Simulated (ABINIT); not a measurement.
Planning a run of ABINIT 10.8.3 on K2Te (Fm-3m). The input:

```
acell 3*1.0 Angstrom
rprim 
  -0.000000000000 4.076000000000 4.076000000000
  4.076000000000 -0.000000000000 4.076000000000
  4.076000000000 4.076000000000 -0.000000000000
ntypat 2
znucl 19 52
natom 3
typat 1 1 2
xred 
  0.250000000000 0.250000000000 0.250000000000
  0.750000000000 0.750000000000 0.750000000000
  0.000000000000 0.000000000000 0.000000000000
pp_dirpath "pseudos"
pseudos "K.upf, Te.upf"
ecut 34
ngkpt 4 4 4
nshiftk 1
shiftk 0.11 0.21 0.31
kptopt 3
chksymbreak 0
iscf -2
irdden 1
istwfk *1
nband 32
nbdbuf 4
tolwfr 1e-09
nstep 60
prtvol 0
indata_prefix "in"
outdata_prefix "out"
tmpdata_prefix "tmp"
```

The database entry behind the starting cell differs from later determinations by our own check (0.1 to 0.3 % short, probably kX units), so it need not match the best structure at ambient conditions.

```sh
OMP_NUM_THREADS=1 mpirun -n 4 abinit run.abi > log
```

**Question.** How long will it take on 4 MPI ranks of Intel Xeon 6975P-C (Granite Rapids), shared host, and how much memory?

It took 1.9 min; on shared hardware allow 58 s to 3.8 min. Peak host memory was 0.62 GiB.

[Paths, hosts, dates, memory and timing lines, banners, echoed tables and standing remarks are left out of the program output.]

[Logs are printed without paths, hosts, clocks, repeated set-up lines and the standing remarks that a program may print on its own settings, such as how far it seeks lower states.]

[Runs of the session that timed out or met a known fault of the program may be left out.]

[Hosts, paths, dates, database ids (printed as entryN), source tags and the programs' standing remarks are cut or masked in the printed files.]

[G0W0 gaps are taken among the corrected bands and points alone; a level outside them can change the order at an edge.]

[Where the unnamed code stands beside ABINIT at settings called matched, ABINIT's density can come from a denser mesh and the files from another edition; pairs whose starting gaps differed by over 0.03 eV were left out, so agreement reads better than it is.]
